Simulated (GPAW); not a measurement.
# P K-edge XANES of AlP (F-43m)

How does the P K edge of AlP (F-43m) move when the bonds are compressed or stretched?

Main program and level: GPAW 26.7.0; X-ray absorption from dipole matrix elements to empty bands, plane-wave PAW LDA.

The database entry behind the starting cell differs from later determinations by our own check (0.1 to 0.3 % short, probably kX units), so it need not match the best structure at ambient conditions.

**1. The structure**

Symmetry: F-43m, No. 216, cubic system. Conventional cell: a = 5.451 Å, b = 5.451 Å, c = 5.451 Å, α = 90.00°, β = 90.00°, γ = 90.00°. Nearest to P lie 4 Al at 2.36 Å. Nearest to Al lie 4 P at 2.36 Å. Farther neighbours are not listed.

Structure file:

```xyz
2
Lattice="0.0000 2.7255 2.7255 2.7255 0.0000 2.7255 2.7255 2.7255 0.0000" Properties=species:S:1:pos:R:3 pbc="T T T"
P     4.0882    4.0882    4.0882
Al    0.0000    0.0000    0.0000
```

**2. Ground state of the crystal**

The ground state comes first: it tells whether the system has a gap, which decides how the excited electron is treated.

File scf.py:

```python
import numpy as np
from ase import Atoms
from ase.parallel import parprint, paropen
from gpaw import GPAW, PW, FermiDirac, Mixer, MixerDif, setup_paths
from gpaw.test import gen
setup_paths.insert(0, '.')
gen('P', name='nch1s', xcname='LDA', corehole=(1, 0, 0), write_xml=True)
from gpaw.mpi import world
world.barrier()

atoms = Atoms('PAl',
    cell=[[0, 2.7255, 2.7255],
     [2.7255, 0, 2.7255],
     [2.7255, 2.7255, 0]],
    scaled_positions=[[0.75, 0.75, 0.75],
     [0, 0, 0]],
    pbc=True)
atoms.calc = calc = GPAW(legacy_gpaw=True, mode=PW(430, force_complex_dtype=True), xc='LDA', setups={0: 'nch1s'},
    kpts={'size': (8, 8, 8), 'gamma': True}, occupations=FermiDirac(0.05),
    charge=0, mixer=Mixer(0.1, 5, 50), maxiter=150,
    convergence={'density': 0.0001, 'eigenstates': 1e-6}, txt='scf.txt')
energy = atoms.get_potential_energy() + calc.get_reference_energy()
ef = calc.get_fermi_level()
out = dict(energy=energy, fermi=ef, forces=atoms.get_forces().tolist())
parprint(f'all-electron energy {energy:.4f} eV, Fermi level {ef:.4f} eV')
ev = np.array([[calc.get_eigenvalues(k, s) for k in range(len(calc.get_ibz_k_points()))] for s in range(calc.get_number_of_spins())])
out['homo'], out['lumo'], out['counts'] = ev[ev < ef].max(), ev[ev > ef].min(), sorted(set((ev < ef).sum((0, 2)).tolist()))
out['filled'] = (ev[:, 0] < ef).sum(1).tolist()
import json
with paropen('out.json', 'w') as f:
    json.dump(out, f)
```

On the command line:

```bash
OMP_NUM_THREADS=1 mpirun -n 4 gpaw python scf.py
```

Numbers of over 12 decimals in the logs are rounded to 6 here.

Log:

```text
Input parameters:
  convergence: {density: 0.0001,
                eigenstates: 1e-06}
  kpts: {gamma: True,
         size: (8, 8, 8)}
  maxiter: 150
  mixer: {backend: pulay,
          beta: 0.1,
          method: separate,
          nmaxold: 5,
          weight: 50}
  mode: {ecut: 430.0,
         force_complex_dtype: True,
         name: pw}
  occupations: {fixmagmom: False,
                name: fermi-dirac,
                width: 0.05}
  setups: {0: nch1s}

Initialize ...

[... PAW data sets ...]

Reference energy: -15851.027118  # eV

Spin-paired calculation

[... convergence settings ...]
Symmetries present (total): 24
  [... symmetry matrices ...]

512 k-points: 8 x 8 x 8 Monkhorst-Pack grid + [1/16,1/16,1/16]
29 k-points in the irreducible part of the Brillouin zone
       k-points in crystal coordinates                weights
   0:     0.00000000    0.00000000    0.00000000          1/512
   1:     0.12500000    0.12500000    0.00000000          6/512
   2:     0.12500000    0.12500000    0.12500000          8/512
   3:     0.25000000    0.12500000    0.12500000         12/512
   4:     0.25000000    0.25000000    0.00000000          6/512
   5:     0.25000000    0.25000000    0.12500000         24/512
   6:     0.25000000    0.25000000    0.25000000          8/512
   7:     0.37500000    0.25000000   -0.37500000         24/512
   8:     0.37500000    0.25000000    0.12500000         24/512
   9:     0.37500000    0.25000000    0.25000000         24/512
          ...
  28:     0.50000000    0.50000000    0.50000000          4/512

Wave functions: Plane wave expansion
  Cutoff energy: 430.000 eV
  Number of coefficients (min, max): 790, 869
  Pulay-stress correction: 0.000000 eV/Ang^3 (de/decut=0.000000)
  Using FFTW library
  Wavefunction extrapolation:
    Improved wavefunction reuse through dual PAW basis

Occupation numbers: Fermi-Dirac:
  width: 0.0500  # eV

Eigensolver
   Davidson(niter=2)

Densities:
  Coarse grid: 20*20*20 grid
  Fine grid: 40*40*40 grid
  Total Charge: 0.000000

Density mixing:
  Method: separate
  Backend: pulay
  Linear mixing parameter: 0.1
  old densities: 5
  Width of damping distribution: 1.1
  Damping of long wavelength oscillations: 50

[... Hamiltonian set-up ...]
Number of atoms: 2
Number of atomic orbitals: 8
Number of bands in calculation: 8
Number of valence electrons: 8
Bands to converge: occupied

... initialized

Initializing position-dependent things.

Density initialized from atomic densities
Creating initial wave functions:
  8 bands from LCAO basis set

                    P

       Al

Atomic positions and initial magnetic moments

Positions:
   0 P      4.088250    4.088250    4.088250    ( 0.0000,  0.0000,  0.0000)
   1 Al     0.000000    0.000000    0.000000    ( 0.0000,  0.0000,  0.0000)

Unit cell:
           periodic     x           y           z      points  spacing
  1. axis:    yes    0.000000    2.725500    2.725500    20     0.1574
  2. axis:    yes    2.725500    0.000000    2.725500    20     0.1574
  3. axis:    yes    2.725500    2.725500    0.000000    20     0.1574

  Lengths:   3.854439   3.854439   3.854439
  Angles:   60.000000  60.000000  60.000000

Effective grid spacing dv^(1/3) = 0.1717

iter:   1   -11.696078
iter:   2   -11.597648   -1.89  -0.77
iter:   3   -11.398879   -1.58  -0.82
iter:   4   -11.392876   -3.24  -1.25
iter:   5   -11.391265   -2.97  -1.31
iter:   6   -11.389652c  -3.49  -1.83
iter:   7   -11.388607c  -4.16  -2.11
iter:   8   -11.388508c  -5.08  -2.62
iter:   9   -11.388507c  -5.71  -3.21
iter:  10   -11.388507c  -6.96c -3.42
iter:  11   -11.388505c  -6.73c -3.56
iter:  12   -11.388505c  -8.27c -4.60c

Converged after 12 iterations.

Dipole moment: (2.890643, 2.890643, 2.890643) |e|*Ang

Energy contributions relative to reference atoms: (reference = -15851.027118)

Kinetic:        +15.118407
Potential:      -13.305560
External:        +0.000000
XC:             -13.182676
Entropy (-ST):   -0.000000
Local:           -0.018676
SIC:             +0.000000
--------------------------
Free energy:    -11.388505
Extrapolated:   -11.388505

Showing only first 2 kpts
 Kpt  Band  Eigenvalues  Occupancy
  0     2      4.12027    2.00000
  0     3      4.12027    2.00000
  0     4      7.27578    0.00000
  0     5      8.60062    0.00000

  1     2      3.63902    2.00000
  1     3      3.63902    2.00000
  1     4      7.96808    0.00000
  1     5      8.39736    0.00000

Fermi level: 4.84853

Gap: 1.437 eV
Transition (v -> c):
  (s=0, k=0, n=3, [0.00, 0.00, 0.00]) -> (s=0, k=24, n=4, [0.50, 0.50, 0.00])
Direct/indirect transitions are different
Direct gap: 3.156 eV
Transition at: (s=0, k=0, n=3, [0.00, 0.00, 0.00])

Forces in eV/Ang:
  0 P    -0.00000    0.00000    0.00000
  1 Al    0.00000    0.00000    0.00000
Scalar-relativistic atomic LDA calculation for P (Phosphorus, Z=15)
Core hole in 1s state (1s occupation: 2.0)
450 radial gridpoints.
|------------------------------------------------|
|------------------------------------------------|
[... the atom generator's iteration count ...]

Energy contributions:
-------------------------
Kinetic:     +341.479749
XC:           -21.839194
Potential:   -660.402537
-------------------------
Total:       -340.761981

state      eigenvalue         ekin         rmax
-----------------------------------------------
1s^2.0 :   -76.281580   106.327718        0.068
2s^2.0 :    -6.362337    15.621703        0.420
2p^6.0 :    -4.575935    14.804944        0.354
3s^2.0 :    -0.515028     2.181743        1.565
3p^3.0 :    -0.205646     1.462587        1.827
-----------------------------------------------
(units: Bohr and Hartree)

Generating PAW setup
Kinetic energy of the core from tauc = 333.550059
Cutoffs:
rc(s)=1.800
rc(p)=1.800
rc(d)=1.800
rc(vbar)=1.620
rc(comp)=1.800
rc(nct)=1.800

Kinetic energy of the core states: 332.728503
Charge: 0.0
Core electrons: 10.0
Valence electrons: 5.0
Pseudo-core charge: 0.181656
Shape function alpha=3.086
Pseudo-electron charge 5.454854
state    eigenvalue         norm
--------------------------------
3s(2) :    -0.515028     1.126397
*s    :     0.484972
3p(3) :    -0.205646     1.006802
*p    :     0.794354
*d    :     0.000000
--------------------------------

Diagonalizing with gridspacing h=0.050

state   all-electron     PAW
-------------------------------
3s:      -0.515028    -0.515337
3p:      -0.205646    -0.205904
*d:                    0.038554
*f:                    0.072541
-------------------------------
all-electron energy -15862.4156 eV, Fermi level 4.8485 eV
```

Run time: 3.9 s. Hardware: 4 MPI ranks of Intel Xeon Platinum 8559C (Emerald Rapids), shared host; peak memory 0.16 GiB.

The mesh shows a gap of 1.44 eV, so the hole is first treated in a charged cell, without the excited electron.

**3. Supercell without a hole, the energy reference**

The photon energy needs a difference of total energies, so the cell and mesh of the coming hole run are first run without a hole.

Changes to scf.py since step 2:

```diff
@@ -10,11 +10,17 @@
 
-atoms = Atoms('PAl',
-    cell=[[0, 2.7255, 2.7255],
-     [2.7255, 0, 2.7255],
-     [2.7255, 2.7255, 0]],
-    scaled_positions=[[0.75, 0.75, 0.75],
-     [0, 0, 0]],
+atoms = Atoms('P4Al4',
+    cell=[[0, -5.451, 0],
+     [-5.451, 0, 0],
+     [0, 0, -5.451]],
+    scaled_positions=[[0.25, 0.25, 0.25],
+     [0.75, 0.25, 0.75],
+     [0.25, 0.75, 0.75],
+     [0.75, 0.75, 0.25],
+     [0, 0, 0],
+     [0.5, 0, 0.5],
+     [0, 0.5, 0.5],
+     [0.5, 0.5, 0]],
     pbc=True)
 atoms.calc = calc = GPAW(legacy_gpaw=True, mode=PW(430, force_complex_dtype=True), xc='LDA', setups={0: 'nch1s'},
-    kpts={'size': (8, 8, 8), 'gamma': True}, occupations=FermiDirac(0.05),
+    kpts={'size': (3, 3, 3), 'gamma': True}, occupations=FermiDirac(0.02),
     charge=0, mixer=Mixer(0.1, 5, 50), maxiter=150,
```

Log:

```text
Input parameters:
  convergence: {density: 0.0001,
                eigenstates: 1e-06}
  kpts: {gamma: True,
         size: (3, 3, 3)}
  maxiter: 150
  mixer: {backend: pulay,
          beta: 0.1,
          method: separate,
          nmaxold: 5,
          weight: 50}
  mode: {ecut: 430.0,
         force_complex_dtype: True,
         name: pw}
  occupations: {fixmagmom: False,
                name: fermi-dirac,
[...]
--------------------------------
3s(2) :    -0.515028     1.126397
*s    :     0.484972
3p(3) :    -0.205646     1.006802
*p    :     0.794354
*d    :     0.000000
--------------------------------

Diagonalizing with gridspacing h=0.050

state   all-electron     PAW
-------------------------------
3s:      -0.515028    -0.515337
3p:      -0.205646    -0.205904
*d:                    0.038554
*f:                    0.072541
-------------------------------
all-electron energy -63449.6233 eV, Fermi level 4.6085 eV
[key lines of the parts left out:]
Converged after 12 iterations.
Dipole moment: (0.000032, 0.000032, 0.000032) |e|*Ang
Free energy:    -45.514809
Fermi level: 4.60847
```

Run time: 4.8 s. Hardware: 4 MPI ranks; peak memory 0.19 GiB.

Reference energy: -63449.623 eV with the cores included.

[end of part 1 of 3]

[Banner, clock and machine lines of the logs are left out without a mark of their own.]

[Logs are printed without paths, hosts, clocks, repeated set-up lines and the standing remarks that a program may print on its own settings, such as how far it seeks lower states.]

[Hosts, paths, dates, database ids (printed as entryN), source tags and the programs' standing remarks are cut or masked in the printed files.]

[Lists of maxima count a maximum above −3 eV only where it reaches 4 % of the highest in the window and stands out from its surroundings by 2 % of it (1.5 % where it reaches 55 %); shoulders and weaker maxima are passed over, and of the rest the first, up to two pre-edge ones and the few strongest are named.]
